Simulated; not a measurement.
# Angle-resolved view of bilayer CdCl2, part 2 of 3

Aim: the bands that angle-resolved photoemission would see on bilayer CdCl2, and the vacuum level. Spin–orbit coupling is left out of the bands unless a step names it.

DFT, LDA, plane-wave PAW, default files, scalar-relativistic.

So far, gap on the k-mesh (eV): step 2 (the crystal that the slab is cut from) 2.71.

### Step 4. Layer-resolved bands, DOS and potential

This is the main run. States are solved along the surface zone's path and weighed by where they lie along the normal, since photoemission sees the top layers.

File input.yaml:

```yaml
crystal:
  lattice:
    - [4.07707569, 0.0, 0.0]
    - [0.0, 4.07707569, 0.0]
    - [0.0, 0.0, 23.2214129811]
  atoms:
    - { symbol: Cl, position: [0.5, 0.0, 0.6505389656] }
    - { symbol: Cd, position: [0.5, 0.5, 0.5922945427] }
    - { symbol: Cl, position: [0.0, 0.5, 0.5349208088] }
    - { symbol: Cl, position: [0.5, 0.0, 0.4650791912] }
    - { symbol: Cd, position: [0.5, 0.5, 0.4077054573] }
    - { symbol: Cl, position: [0.0, 0.5, 0.3494610344] }
kpoints:
  mp_grid: { grid: [6, 6, 1] }
scf:
  occupations: { method: fermi_dirac, width: 0.02 }
  n_extra_bands: 11
hamiltonian:
  xc: lda
  pseudopotentials: { kind: paw }
output:
  forces: true
  write_potential: true
  volumetric_format: []
  efg: { contact_densities: true }
  dos:
    projected: true
    de: 0.05
    e_range: [-30, 12]
    method: { smearing: { sigma: 0.12, scheme: gaussian } }
  eigenstates:
    kpoints:
      - [0.5, 0.5, 0.0]
      - [0.475, 0.475, 0.0]
      - [0.45, 0.45, 0.0]
      - [0.425, 0.425, 0.0]
      - [0.4, 0.4, 0.0]
      - [0.375, 0.375, 0.0]
      # [... 40 more points ...]
      - [0.5, 0.42857143, 0.0]
      - [0.5, 0.46428571, 0.0]
    e_range: [-8.0, 6.0]
    unfold:
      supercell_matrix: [[1, 0, 0], [0, 1, 0], [0, 0, 1]]
      layers:
        axis: 3
        edges: [0.177206, 0.436392, 0.436492, 0.563508, 0.563608, 0.822793]
```

Run with:

```console
$ dft run input.yaml --threads 4 --pin off --max-ram 8192MiB --backend cpu --events-out ev --progress --plain --runs-dir out
```

Numbers of over 12 decimals in the logs are rounded to 6 here.

What it wrote:

```text
[...]
Crystal: 6 atoms, lattice volume = 385.999 Å³
Basis set: ecut = 420 eV, 7557 PW (Γ)
Bands: 45, of which v1, the nominal top of the filled ones, is band 34 counted from 1 (33 counted from 0)
Symmetry: 8 space group operations
[...]
k-points: 10 of 36
[...]
SCF iter   1: F=—  HF=-20417.595503 eV  |F-HF|=—  |Δ(HF+E_count)|=         —  Δρ=4.88e-3  dr2=8.20e-2  ethr=1.77e-3  ⟨swp⟩=11.0  Hψ=2427  notcnv=0  defer=6
[...]
SCF iter   7: F=-20417.566915 eV  HF=-20417.566915 eV  |F-HF|=3.98e-8  |Δ(HF+E_count)|=   6.45e-8  Δρ=4.88e-6  dr2=9.47e-8  ethr=1.47e-10  ⟨swp⟩=19.4  Hψ=3753  notcnv=0
SCF 1 converged in 7 iterations: F = -20417.566915 eV  dr2 = 9.47e-8
[...]
SCF converged after 7 iterations
Free energy (F): -20417.566915 eV
[...]
Internal energy: -20417.566915 eV  (E = F + TS)
E sigma→0 (E₀):  -20417.566915 eV
Fermi energy:    -1.809985 eV
[...]
--- Forces (eV/Å), atoms counted from 1 ---
  atom   1  Cl     0.00000000     0.00000000     0.07282164
  atom   2  Cd    -0.00000000     0.00000000     0.07247205
  atom   3  Cl     0.00000000     0.00000000     0.02621626
  atom   4  Cl     0.00000000     0.00000000    -0.02621626
  atom   5  Cd     0.00000000     0.00000000    -0.07247205
  atom   6  Cl     0.00000000     0.00000000    -0.07282164
  max |Σ_I F_I| component: 2.78e-17 eV/Å
[...]
atom   1  Cl V_zz =   +13.081562   η = 0.9363   by run symmetry: allowed
            electrostatic potential = -1767.636580 V   contact ρ = 23906.097406 e/Å³
  atom   2  Cd V_zz =    +4.193059   η = 0.0418   by run symmetry: allowed
            electrostatic potential = -7694.343461 V   contact ρ = 1031697.286666 e/Å³
  atom   3  Cl V_zz =   -14.076478   η = 0.7749   by run symmetry: allowed
            electrostatic potential = -1767.586530 V   contact ρ = 23906.603164 e/Å³
  atom   4  Cl V_zz =   -14.076478   η = 0.7749   by run symmetry: allowed
            electrostatic potential = -1767.586530 V   contact ρ = 23906.603164 e/Å³
  atom   5  Cd V_zz =    +4.193059   η = 0.0418   by run symmetry: allowed
            electrostatic potential = -7694.343461 V   contact ρ = 1031697.286666 e/Å³
  atom   6  Cl V_zz =   +13.081562   η = 0.9363   by run symmetry: allowed
            electrostatic potential = -1767.636580 V   contact ρ = 23906.097406 e/Å³
--- Band table (eV; the first three rows and the last of 10) ---
  k-point 0: bands = [... 30 lower, -3.7700, -3.6884, -3.3081, -3.3081, -0.3267, 0.7655, 2.3061, 2.9080, ... 7 higher]
  k-point 1: bands = [... 30 lower, -3.7532, -3.6452, -3.4635, -3.3855, 0.2160, 1.0086, 2.6996, 3.1679, ... 7 higher]
  k-point 2: bands = [... 30 lower, -3.7981, -3.7322, -3.5828, -3.5433, 0.9764, 1.1391, 3.4831, 3.9128, ... 7 higher]
  k-point 9: bands = [... 30 lower, -4.5800, -4.3550, -4.3153, -3.4364, 2.7261, 2.8354, 2.9762, 2.9762, ... 7 higher]
```

Run time: 16 s. Hardware: 4 threads of Intel Xeon at 2.60GHz (Ice Lake), shared host; peak memory 1.1 GiB; 62 s of CPU time.

This step gave:

```yaml
free_energy: -20417.5669 eV
share_of_occupied_states_in_no_projected_shell: 0.0078 of the occupied states in the window
```

A(k,E), total over k along the path and E. Zero: valence-band maximum.

Values in eV⁻¹, 12 rows by 16 columns, each cell a mean:
```
3.0 1.8 1.3 0.1 0.4 1.6 1.9 1.6 1.0 0.2 0.0 0.0 0.1 1.1 2.1 3.0
0.0 0.1 0.7 1.8 1.0 0.5 0.1 0.2 0.8 1.1 1.0 1.1 1.7 0.8 0.1 0.0
0.0 0.0 0.0 0.1 0.7 1.2 0.9 1.2 1.1 0.8 0.7 0.6 0.1 0.0 0.0 0.0
0.0 0.0 0.0 0.0 0.0 0.3 0.9 0.6 0.1 0.0 0.0 0.0 0.0 0.0 0.0 0.0
0.0 0.0 0.0 0.0 0.0 0.0 0.1 0.0 0.0 0.0 0.0 0.0 0.0 0.0 0.0 0.0
0.1 0.1 0.1 0.1 0.2 0.3 0.5 0.4 0.2 0.2 0.1 0.1 0.1 0.1 0.1 0.1
1.5 2.5 3.6 4.6 5.1 5.3 4.6 5.0 5.5 5.2 4.9 4.8 4.7 3.8 2.5 1.5
6.4 5.2 4.1 3.8 3.2 3.7 3.5 3.4 3.4 3.0 3.1 3.2 3.9 4.2 4.7 6.3
1.5 1.5 1.5 1.4 2.4 2.1 1.9 1.9 2.0 1.5 1.0 1.0 1.1 1.4 1.8 1.5
1.1 1.3 1.8 1.6 0.4 0.1 0.1 0.1 0.5 1.4 1.8 1.7 1.8 1.8 1.3 1.1
1.0 0.8 0.1 0.1 0.1 0.1 0.0 0.1 0.1 0.1 0.1 0.3 0.2 0.2 0.8 1.0
2.6 2.2 1.9 1.2 0.8 0.7 0.7 0.7 0.7 1.0 1.5 1.6 1.7 1.8 2.2 2.6
```
Columns: k along the path (Å⁻¹) from 0 to 2.63; rows upwards: E (eV) from -6.20 to 6.34.

A(k,E), top over k along the path and E. Zero: valence-band maximum.

Ten even steps from '_' (0.01 eV⁻¹) to '@' (2.90 eV⁻¹), each cell a mean:
```
**++::____________::::........______________________..==****
____..----..__________......____________________::--::______
__________::--::______________________..::....::::__________
______________................::::--==::....::..____________
________________....____..____..::__________________________
____________________..........______________________________
____________________________________________________________
____________________________________________________________
____________________________________________________________
____________________________________________________________
____________________________________________________________
__________..----==++++++++++++++++==----::::::..____________
====++**####**++++++==----====++**##%%%%@@@@##########++====
%%##**++========----====------==--::----::--**##++--==++**##
----::::::----------::::::::::----::............====------::
::..................::::::::....__..................--::::::
__________..::--::..__________....__________________________
::::..::::::______________________......____......__....::::
........__________________________________..__..............
____________________________________________________________
____________________________________________________________
####**++++==--::................::::----============++**####
```
Columns: k along the path (Å⁻¹) from 0 to 2.63; rows upwards: E (eV) from -6.20 to 6.34.

A(k,E), middle over k along the path and E. Zero: valence-band maximum.

Ten even steps from '_' (0.01 eV⁻¹) to '@' (3.09 eV⁻¹), each cell a mean:
```
++==..____________::--::--::::::..____________________::====
____..----..__________::::..____________________..::--..____
__________::::..______________________........::::__________
______________....____________....::--..........____________
________________....__________....__________________________
____________________..........______________________________
____________________________________________________________
____________________________________________________________
____________________________________________________________
____________________________________________________________
______________________......________________________________
----------==**%%%%%%%%##**##%%%%@@%%%%##++++++++==----------
____..--====--::--------::--------==++****######++++--..____
++++++++====++==------::::::::::----==========++==++++++++++
@@%%##++====::::==++****##**++**++::..________..----==**%%@@
....::::::::::::::::----------::..::::::::::--::------::....
__________..--==--::..______..::--::..______________________
......::----..____________________::::::......::::::........
::::::::______________________________....::........::::::::
____________________________________________________________
____________________________________________________________
......________________________________________________......
```
Columns: k along the path (Å⁻¹) from 0 to 2.63; rows upwards: E (eV) from -6.20 to 6.34.

Peaks of A(k,E) at the labelled points: for each region the eleven nearest the zero at most, each over 6 % of that point's highest, and the highest may be left out; weight and spread sum the levels within three half widths or 0.3 eV, so near peaks share levels. Peaks of the spectral function, the first 40 of 96 rows:

```csv
point,weight on,E (eV),A (1/eV),weight near the peak,rms spread of levels (eV)
M,total,-4.48,6.229,1,0
M,total,-3.76,6.323,1,0
M,total,-2.42,6.419,1,0
M,total,-2.02,7.599,3,0.08
M,total,-1.86,13.47,3,0.08
M,total,-1.4,8.428,3,0.06
M,total,-1.28,13.87,5,0.149
M,total,-1.02,11.65,4,0.123
M,total,-0.12,6.359,1,0
M,total,6.04,8.007,4,0.105
M,total,6.14,8.829,4,0.105
M,top,-6.18,7.456,2.683,0.095
M,top,-4.48,1.55,0.247,0
M,top,-3.76,2.399,0.38,0
M,top,-2.42,2.361,0.375,0
M,top,-1.86,3.091,0.529,0.055
M,top,-1.28,5.66,2.061,0.142
M,top,-1.02,5.626,1.823,0.123
M,top,-0.12,0.521,0.077,0
M,top,6.04,2.569,1.43,0.102
M,top,6.14,3.217,1.43,0.102
M,top,6.28,5.068,1.43,0.102
M,middle,-6.18,1.434,0.63,0.1
M,middle,-4.48,3.126,0.505,0
M,middle,-3.76,1.522,0.239,0
M,middle,-2.4,1.701,0.25,0
M,middle,-2.02,6.124,1.94,0.085
M,middle,-1.86,7.277,1.94,0.085
M,middle,-1.4,3.718,0.84,0.061
M,middle,-1.28,2.547,0.878,0.089
M,middle,-0.12,5.313,0.845,0
M,middle,6.04,2.864,1.139,0.11
M,middle,6.14,2.39,1.139,0.11
Γ,total,-2.66,6.526,1,0
Γ,total,-2.3,6.702,1,0
Γ,total,-1.88,12.96,2,0
Γ,total,-1.22,12.87,2,0
Γ,total,-0.74,6.976,3,0.129
Γ,total,-0.46,14.91,4,0.134
Γ,total,0,13.04,2,0
```

The DOS has structure finer than the step of the table below, so its rows give means over 1 eV, whole bins alone (the curve runs from -15.7 to 8.77 eV). Peaks (eV: height): total -13.2: 20.3, -6.8: 21.8, -6.3: 35.9, -1.7: 11.8; Cl 3p -3.6: 3.33, -2.4: 4.34, -1.7: 10.7, -0.8: 10.5; Cd 4d -6.3: 34.4; Cd 5s -3.6: 1.10, 4.3: 1.33, 4.8: 3.00, 5.6: 1.10; Cd 5p* 7.2: 4.91, 7.7: 11.0, 8.1: 6.05, 8.7: 7.92.

* holds the states left over by the projection beside any projected weight of its own. Table of DOS by E, zero at the valence-band maximum; means over each step; values in states/eV/cell:

```csv
E (eV),total,Cl 3p,Cd 4d,Cd 5s,Cd 5p*,Cl 3s
-15,0,0,0,0,0,0
-14,1.54,0.00732,0.0286,0.126,4.9e-4,1.38
-13,6.46,0.0327,0.191,0.190,0.00263,6.03
-12,0,0,0,0,0,0
-11,0,0,0,0,0,0
-10,0,0,0,0,0,0
-9,0,0,0,0,0,0
-8,0,0,0,0,0,0
-7,9.27,0.762,8.42,0.0380,0.0160,0.0308
-6,10.7,0.293,10.2,0.0171,0.0135,0.170
-5,0.0261,0.0169,0.00183,0.00721,1.6e-4,0
-4,2.02,1.37,0.108,0.468,0.0238,0.0526
-3,2.56,1.96,0.108,0.370,0.0479,0.0822
-2,5.64,5.11,0.259,0.0871,0.150,0.0362
-1,9.12,8.50,0.444,0.0207,0.139,0.0135
0,4.63,4.42,0.161,0.00617,0.0316,0.00493
1,0,0,0,0,0,0
2,0,0,0,0,0,0
3,0.146,0.0317,4.8e-4,0.0923,0.00539,0.0165
4,1.12,0.266,0.00199,0.671,0.108,0.0750
5,2.03,0.533,0.00190,1.23,0.183,0.0827
6,1.46,0.221,0.00135,0.438,0.785,0.0105
7,3.17,0.0861,0.00393,0.0478,3.03,0.00336
8,6.05,0.118,0.00476,0.0540,5.87,0.00321
```

Sums over each group's atoms; a table of it gives point samples, which can step over narrow peaks. Table of DOS of the group by E, zero at the valence-band maximum; 7 of 12 lines; values in states/eV:

```csv
E (eV),layer 2: Cd 4d,other layers: Cd 4d,layer 1: Cl 3p,other layers: Cl 3p,layer 3: Cl 3p,middle: Cl 3p,layer 2: Cd 5s
-15,0,0,0,0,0,0,0
-14,0.00432,0.00432,2.9e-4,2.9e-4,7.4e-4,7.4e-4,0.0449
-13,0.0697,0.0697,0.00458,0.00458,0.00598,0.00598,0.0252
-12,0,0,0,0,0,0,0
-11,0,0,0,0,0,0,0
-10,0,0,0,0,0,0,0
-9,0,0,0,0,0,0,0
-8,0,0,0,0,0,0,0
-7,3.20,3.20,0.138,0.138,0.220,0.220,0.00887
-6,1.40,1.40,0.0183,0.0183,0.0159,0.0159,8.4e-4
-5,0,0,0,0,9.8e-6,9.8e-6,5.6e-6
-4,0.0470,0.0470,0.196,0.196,0.416,0.416,0.205
-3,0.0446,0.0446,0.250,0.250,0.385,0.385,0.165
-2,0.0863,0.0863,0.697,0.697,0.985,0.985,0.0201
-1,0.271,0.271,3.19,3.19,1.51,1.51,0.0103
0,0.0660,0.0660,0.416,0.416,1.64,1.64,0.00235
1,0,0,0,0,0,0,0
2,0,0,0,0,0,0,0
3,2.7e-4,2.7e-4,0.0110,0.0110,0.00289,0.00289,0.0468
4,9.7e-4,9.7e-4,0.0619,0.0619,0.0605,0.0605,0.309
5,0.00104,0.00104,0.139,0.139,0.138,0.138,0.641
6,5.0e-4,5.0e-4,0.0417,0.0417,0.0427,0.0427,0.166
7,0.00228,0.00228,0.0231,0.0231,0.0272,0.0272,0.0307
8,0.00197,0.00197,0.0277,0.0277,0.0199,0.0199,0.0156
```

This run's widths, added to any smearing of the DOS itself: Gaussian 0.2 eV, Lorentzian 0.2 eV plus 0.08 an eV of depth. Table of intensity by binding energy, zero at the valence-band maximum; values in % of the maximum within 13 eV:

```csv
binding energy (eV),21.2 eV,40.8 eV,1486.7 eV,2984.3 eV,9251.7 eV
-1,2.84,0.457,0.726,0.706,0.932
0,44.6,2.36,6.36,5.48,5.65
1,92.7,5.96,13.5,11.7,12.2
2,45.4,3.39,7.52,6.92,9.18
3,19.9,2.73,5.17,5.70,13.2
4,13.5,3.78,5.57,6.20,13.7
5,3.69,7.84,8.16,8.29,9.54
6,12.2,55.3,55.4,55.6,56.5
7,14.2,54.3,54.5,54.4,54.3
8,2.24,7.98,8.21,8.38,9.42
9,0.893,2.91,3.24,3.51,5.16
10,0.508,1.61,2.13,2.60,5.35
11,0.338,1.23,2.25,3.18,8.61
12,-,1.59,4.37,6.91,21.7
13,-,4.54,15.7,26.0,85.9
14,-,2.75,10.2,17.0,56.3
15,-,0.899,2.89,4.68,15.2
```

Maxima picked by a test of local sharpness, so broad peaks and shoulders can be missing; peaks within 0.45 eV of a curve's cut are left out. Valence peaks, by row:

```csv
photon energy (eV),binding energy (eV),height (% of the maximum within 13 eV),main shell,its share (%)
21.2,6.502,22.63,Cd 4d,65.9
21.2,3.502,20.81,Cl 3p,97.72
21.2,1.602,74.13,Cl 3p,99.12
21.2,0.8019,100,Cl 3p,99.32
40.8,13.3,5.198,Cl 3s,76.56
40.8,6.452,100,Cd 4d,99.67
40.8,0.9019,6.162,Cd 4d,68.45
1487,13.3,18.64,Cl 3s,92.43
1487,6.452,100,Cd 4d,98.31
1487,3.602,6.371,Cd 4d,47.48
1487,1.602,11.41,Cl 3p,65.44
1487,0.8519,14.19,Cl 3p,69.3
2984,13.3,30.93,Cl 3s,94.62
2984,6.452,100,Cd 4d,97.77
2984,3.602,7.325,Cd 4d,41.07
2984,1.652,10.26,Cl 3p,57.26
2984,0.8519,12.28,Cl 3p,62.98
9252,13.3,102.5,Cl 3s,96.02
9252,6.452,100,Cd 4d,93.5
9252,3.602,18.78,Cd 5s,61.68
9252,1.652,12.74,Cl 3p,41.41
9252,0.8519,12.7,Cl 3p,54.56
```

The planar mean, electrostatic potential oscillates, so the rows of the table below give means over windows of 1 Å about each position, cut where the curve ends. Its maxima inside the range that stand out by 2 % of the span (Å: eV): 8.9: 0.189, 10.0: 0.0918, 11.6: 4.16, 13.2: 0.0918, 14.4: 0.189. Its minima: 8.3: -0.757, 9.4: -0.654, 10.7: -0.779, 12.5: -0.779, 13.8: -0.654, 14.9: -0.757.

From the valence-band maximum. Table of planar mean, electrostatic potential by z; means over each step:

z (Å), planar mean, electrostatic potential (eV) and a bar from the least value:
```
        0       7.80 ##############################
        1       7.80 ##############################
        2       7.80 ##############################
        3       7.80 ##############################
        4       7.80 ##############################
        5       7.80 ##############################
        6       7.76 ##############################
        7       6.71 ##########################
        8       0.59 ###
        9      -0.19 
       10      -0.28 
       11       0.71 ####
       12       1.74 ########
       13      -0.33 
       14      -0.25 
       15      -0.13 #
       16       5.69 ######################
       17       7.72 ##############################
       18       7.79 ##############################
       19       7.80 ##############################
       20       7.80 ##############################
       21       7.80 ##############################
       22       7.80 ##############################
       23       7.80 ##############################
```

(Part 2 of 3 ends here.)

[Logs are printed without paths, hosts, clocks, repeated set-up lines and the standing remarks that a program may print on its own settings, such as how far it seeks lower states.]

[Hosts, paths, dates, database ids (printed as entryN), source tags and the programs' standing remarks are cut or masked in the printed files.]

[Maps of the electrostatic potential energy from the program leave out the sawtooth potential of an applied field or a dipole correction, so their vacuum need not be flat; work functions include it.]
